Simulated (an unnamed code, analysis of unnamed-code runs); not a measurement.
# La2O3 (P-3m1): V_La, q = 0, part 2 of 2

One charge state (0) of a vacancy in La2O3 (P-3m1), run in a cell of 90 host atoms with 1 La taken out.

unnamed code; plane-wave PAW DFT, PBE; relaxation and single points of a defect supercell.

So far: The starting structure; Geometry, PBE.

## Step 2: Geometry, PBE (continued)

Level of this step: plane-wave PAW DFT, PBE; relaxation of all atoms of a defect supercell; PAW set soft_1 (unnamed code).

Relaxation path:

```csv
step,energy less that of the first step (eV),largest force component (eV/Å)
1,0.0000,1.2121
2,-1.5228,0.6380
3,-1.9804,0.4346
4,-2.1974,0.2397
5,-2.2839,0.1474
6,-2.3436,0.1340
7,-2.3477,0.3078
8,-2.3657,0.0690
9,-2.3687,0.0128
10,-2.3687,0.0108
11,-2.3689,0.0062
```

The atoms that moved most (Å, from the sites as typed, ahead of the random displacement, the mean shift of all atoms taken out):

| atom | dx | dy | dz | length |
| --- | --- | --- | --- | --- |
| O42 | -0.002 | -0.001 | -0.998 | 0.998 |
| O79 | 0.259 | -0.148 | 0.134 | 0.327 |
| O89 | 0.001 | 0.298 | 0.134 | 0.327 |
| O49 | -0.256 | -0.148 | 0.133 | 0.324 |
| O44 | -0.259 | -0.149 | -0.086 | 0.311 |
| O74 | 0.259 | -0.148 | -0.087 | 0.310 |
| O84 | 0.001 | 0.298 | -0.087 | 0.310 |
| O34 | 0.001 | -0.130 | -0.083 | 0.154 |

The largest force component ends at 0.0062 eV/Å, within the tolerance of 0.01 eV/Å. The energy fell by 2.37 eV, counted from the randomly displaced start.

Neighbours of the ideal centre at the end:

| atom | distance (Å) |
| --- | --- |
| O73 | 2.515 |
| O34 | 2.518 |
| O43 | 2.521 |
| O79 | 3.061 |
| O49 | 3.061 |
| O89 | 3.064 |
| O42 | 3.464 |
| O47 | 3.656 |

## Step 3: Single point

This run also reports how far each state near the gap is spread, and the spin density at the nuclei.

q0_M1.point/input.yaml

```yaml
crystal:
  checkpoint: "../q0_M1.relax_smeared.run"
  host: checkpoint
basis:
  ecutwfc: 420
  xc_grid: 2
hamiltonian:
  xc: pbe
  pseudopotentials: { kind: paw, paw: { folder: soft_1 } }
kpoints:
  mp_grid: { grid: [1, 1, 1] }
magnetization:
  spin_polarized: true
  initial_magnetization: 1
  spin_locking: { lock_magnetization: hard }
scf:
  occupations: { method: fermi_dirac, width: 0.01 }
  max_iter: 80
output:
  forces: true
  eigenvalues: true
  charged_corrections:
    epsilon: [4.91, 4.91, 4.84]
    static_epsilon: [26.3, 26.3, 27.07]
    defect_position: [0.555556, 0.444444, 0.376315]
  eigenstates: { localisation: true }
  populations: true
  efg: {}
checkpoint:
  read: "../q0_M1.relax_smeared.run"
  write: "../q0_M1.point.run"
  compress: false
  write_wavefunctions: false
  write_every: 100000
```

On the command line:

```console
dft run input.yaml --threads 4 --pin off --max-ram 11304MiB --backend cpu --events-out ev --progress --plain --runs-dir out
```

Numbers of over 12 decimals in the logs are rounded to 6 here.

Log:

```text
[...]
crystal.checkpoint: the structure is that of <dir>, a `relax` run, at its step 11: its result, under pbe at a charge of 0 e; 89 atoms read, 0 with a starting moment; crystal.structure_sha256 for this input is
La: projections on atomic orbitals take those of the free atom [Kr 4d10] 4f0 5s2 5p6 5d1 6s2, of charge +0.00 (hamiltonian.pseudopotentials.projection_atoms); the dataset's partial waves leave at most 1.9e-5 of an orbital's norm unspanned inside its sphere
La: output.efg is read without spin–orbit coupling, which moves field gradients at and beside such atoms by some per cent and up to a factor of two; PAW files take it under magnetization.noncollinear and magnetization.spin_orbit
[...]
Crystal: 89 atoms, lattice volume = 1497.829 Å³
Basis set: ecut = 420 eV, 29333 PW (Γ), exchange–correlation on 160×160×180 points (8 copies of the dense FFT grid, shifted against one another)
Bands: 444, of which v1, the nominal top of the filled ones, is band 355 counted from 1 (354 counted from 0)
Symmetry: 1 space group operations
[...]
k-points: 1
[...]
Stability of the state it starts from, as read at its close in the collinear treatment: not read negative (Ritz values of 1 − χ₀K, real part plus size of imaginary part, from 0.97 to 1.1, by its mixing steps under no symmetry); [...]
Starting moments: Σ|m| = 1 μB on 89 of 89 sites; this step starts from the density that it was given
[...]
SCF iter   1: F=—  HF=-249562.607911 eV  |F-HF|=—  |Δ(HF+E_count)|=         —  Δρ=2.46e-7 (↑2.46e-7 ↓1.75e-7)  dr2=2.53e-9  dr2_m=1.92e-10  M=1.000 μB ∫|m|=2.768 μB  β_m=0.30  ethr=1.14e-12  ⟨swp⟩=3.5  Hψ=2173  notcnv=0
[...]
SCF iter   2: F=-249562.607911 eV  HF=-249562.607911 eV  |F-HF|=3.35e-9  |Δ(HF+E_count)|=  9.02e-10  Δρ=3.16e-7 (↑3.16e-7 ↓2.61e-7)  dr2=5.62e-9  dr2_m=3.85e-10  M=1.000 μB ∫|m|=2.768 μB  ethr=1.00e-12  ⟨swp⟩=2.0  Hψ=1304  notcnv=0
SCF 1 converged in 2 iterations: F = -249562.607911 eV  dr2 = 5.62e-9
[...]
SCF converged after 2 iterations
[...]
Magnetization: 1.0000 μB (355.0000 up, 354.0000 down)
Absolute magnetization: 2.7989 μB (∫|ρ↑−ρ↓|, with the PAW one-centre terms)
[...]
Per-site moments (μB) at R_I (Å): [(0.00215061, 0.947937), (-0.00161266, 0.971444), (0.000935113, 0.968245), [... 86 left out ...]
Free energy (F): -249562.607911 eV
[...]
Internal energy: -249562.606528 eV  (E = F + TS)
E sigma→0 (E₀):  -249562.607219 eV
Entropy (-TS):   -0.001384 eV (-0.016 meV/atom)
Fermi energy:    9.021925 (↑ 9.015812, ↓ 9.024604) eV
[...]
--- Forces (eV/Å), atoms counted from 1 ---
  atom   1  La     0.00188254     0.00281356    -0.00231622
  atom   2  La    -0.00076320    -0.00026393    -0.00075581
  [... 31 atoms left out ...]
  atom  34  O     -0.00039842    -0.00008880     0.00007211
  [... 2 atoms left out ...]
  atom  37  La    -0.00059506    -0.00082189    -0.00013158
  [... 4 atoms left out ...]
  atom  42  O     -0.00068637    -0.00070521     0.00297838
  atom  43  O     -0.00069874     0.00034885     0.00039370
  [... 3 atoms left out ...]
  atom  47  O      0.00000321     0.00015464    -0.00083823
  [... 1 atom left out ...]
  atom  49  O     -0.00065586    -0.00063876     0.00176057
  [... 23 atoms left out ...]
  atom  73  O      0.00025635     0.00025733     0.00063860
  [... 2 atoms left out ...]
  atom  76  La     0.00151460    -0.00011412     0.00027256
  [... 2 atoms left out ...]
  atom  79  O      0.00086604    -0.00111433     0.00271720
  [... 9 atoms left out ...]
  atom  89  O      0.00034817     0.00104153     0.00244451
  max |Σ_I F_I| component: 1.45e-5 eV/Å
--- PAW observables at the nuclei: V_zz in 10²¹ V/m², potentials from the cell's mean, atoms counted from 1 ---
  [... 66 lines on atoms farther from the defect left out ...]
  atom  34  O  V_zz =    +1.372426   η = 0.5145   by run symmetry: allowed
            electrostatic potential = -628.353665 V   contact ρ = 2162.449972 e/Å³   contact ρ_s (e/Å³): all electrons +0.003607, valence +0.006626
  [... 4 lines on atoms farther from the defect left out ...]
  atom  37  La V_zz =   +14.843881   η = 0.4225   by run symmetry: allowed
[...]
atom  42  O  V_zz =    -0.173167   η = 0.7667   by run symmetry: allowed
[...]
atom  43  O  V_zz =    +1.372183   η = 0.5142   by run symmetry: allowed
[...]
atom  47  O  V_zz =    +1.282131   η = 0.0026   by run symmetry: allowed
[...]
atom  49  O  V_zz =    +4.648294   η = 0.3336   by run symmetry: allowed
[...]
atom  73  O  V_zz =    +1.442595   η = 0.5346   by run symmetry: allowed
[...]
atom  76  La V_zz =   +14.879082   η = 0.4177   by run symmetry: allowed
[...]
atom  79  O  V_zz =    +4.524468   η = 0.3419   by run symmetry: allowed
[...]
atom  89  O  V_zz =    +4.520244   η = 0.3422   by run symmetry: allowed
[...]
--- Band table (eV) ---
[...]
--- Löwdin populations: 89 sites ---
  site symbol       q [e]    m [muB]
     0     La     10.1336     0.0071
     1     La     10.1731     0.0027
  [... 31 atoms left out ...]
    33      O      6.4665     0.0027
  [... 2 atoms left out ...]
    36     La     10.0898    -0.0001
  [... 4 atoms left out ...]
    41      O      6.4978     0.0351
    42      O      6.4666     0.0028
  [... 3 atoms left out ...]
    46      O      6.4904     0.0067
  [... 1 atom left out ...]
    48      O      6.5790    -0.2342
  [... 23 atoms left out ...]
    72      O      6.4665     0.0376
  [... 2 atoms left out ...]
    75     La     10.0902    -0.0073
  [... 2 atoms left out ...]
    78      O      6.5785     0.2339
  [... 9 atoms left out ...]
    88      O      6.5785     0.2337
  spilling = 0.002016 (of n_electrons = 709.000000)
```

Run time: 51 s. Hardware: 4 threads of Arm Neoverse V1, shared host; peak memory 3.4 GiB; 3.3 min of CPU time.

From eigenstates.tsv, first k-point; energies on the run's zero. The participation number counts the atoms that a state is spread over, of 89; bands count from 0.

```
spin  band  energy (eV)  occupation  participation  largest share on  share
down   348        8.902        1.00           31.9               O84   0.08
down   349        8.929        1.00           40.1               O43   0.05
down   350        8.934        1.00           37.8               O74   0.05
down   351        8.952        1.00           41.4               O73   0.06
down   352        8.962        1.00           38.0               O64   0.05
down   353        8.970        1.00           17.5               O89   0.13
down   354        9.075        0.01           22.2               O79   0.09
down   355        9.094        0.00           22.7               O79   0.11
down   356       12.974        0.00           72.2              La65   0.02
down   357       12.976        0.00           72.5              La65   0.02
down   358       13.044        0.00           61.5              La60   0.04
  up   349        8.886        1.00           26.7               O44   0.13
  up   350        8.907        1.00           36.1               O73   0.08
  up   351        8.915        1.00           34.5               O44   0.08
  up   352        8.941        1.00           39.7               O62   0.05
  up   353        8.944        1.00           19.1               O49   0.19
  up   354        8.951        1.00           44.7               O73   0.04
  up   355        9.074        0.00           12.7               O49   0.20
  up   356       12.973        0.00           72.1              La65   0.02
  up   357       12.975        0.00           72.6              La65   0.02
  up   358       13.043        0.00           61.7              La60   0.04
  up   359       13.050        0.00           53.4              La26   0.04
```

Under PBE at the zone centre alone, the highest filled state is spin down, spread over 17 of 89 atoms, and the lowest empty one, 0.10 eV above it, is spin up, spread over 13 of 89 atoms.

Valence electrons by atom (Löwdin), nearest atoms first, with the excess over far atoms of the same element, which can also hold differences between inequivalent host sites (the log counts sites from 0):

```
atom  distance from the centre (Å)  electrons  excess
 O73                          2.52      6.466  -0.076
 O34                          2.52      6.467  -0.076
 O43                          2.52      6.467  -0.075
 O79                          3.06      6.578   0.036
 O49                          3.06      6.579   0.037
 O89                          3.06      6.578   0.036
 O42                          3.46      6.498  -0.044
 O47                          3.66      6.490  -0.052
```

The largest moments in the atoms' spheres: O49 -0.21, O79 0.21, O89 0.21, O44 -0.16, O84 0.15, O74 0.15 μB.

From the caveats of place-levels on the PBE run of this state at the zone centre alone, each cut to its opening words:

- charge 0 (1 μB): its only k-point is the zone centre, where a defect's energies can be off by tenths of an eV or more
- charge 0 (1 μB): its displacements don't fall off away from the defect: farther atoms stand 0.04 Å off the host's places
- charge 0 (1 μB): flagged: stability check not made

## Step 4: What came out

```
charge                                                                 : 0
total moment                                                           : 1.00 μB, locked in the input
energy gained in the first finished relaxation of this state as set up : 2.37 eV, from the randomly displaced start
largest displacement from the ideal sites                              : 1.00 Å
atoms nearest to the centre                                            : O 2.52, O 2.52, O 2.52, O 3.06, O 3.06, O 3.06 Å
highest filled state at the first k-point                              : spin down, spread over 17 of 89 atoms
lowest empty state at the first k-point                                : 0.10 eV above it, spin up, spread over 13 of 89 atoms
largest moment in an atom's sphere                                     : -0.21 μB on O49; 2 others come within a tenth of that
```

With three holes on this vacancy, spin 3/2 (3 μB) is the likely ground state, so this state at a lower moment may be an excited one. place-levels (PBE) holds charge 0 at 3 μB (lowest) and 1 μB (0.02 eV over the lowest), and puts (0/−1) at 0.11 eV above the valence top, with a gap of 3.84 eV. At charge 0 the cell relaxes by 2.37 eV from its start (a figure that depends in part on that start) in its first finished relaxation; after the last one (PBE) atoms stand up to 1.00 Å from the ideal sites; at the first k-point the highest filled state is spread over 17 of 89 atoms and the lowest empty one lies 0.10 eV above it. The energy fell by 2.369 eV from the randomly displaced start; against the sites as typed, O42 ends farthest off, by 1.00 Å, once the mean shift is taken out. What this leaves open: sampling at the zone centre alone can move energies of charged and open-shell states by tenths of an eV or more in cells of this size; PBE makes the gap too small and tends to spread out bound carriers; spin–orbit coupling, which can matter with heavy atoms, is left out.

[Logs are printed without paths, hosts, clocks, repeated set-up lines and the standing remarks that a program may print on its own settings, such as how far it seeks lower states.]

[Hosts, paths, dates, database ids (printed as entryN), source tags and the programs' standing remarks are cut or masked in the printed files.]

[A defect's name tells the site on which it was built; relaxed atoms can leave that site.]

[For some hosts the program warned that the k-mesh of the response run may be too coarse for force constants and the static dielectric constant; such warnings are not shown here.]
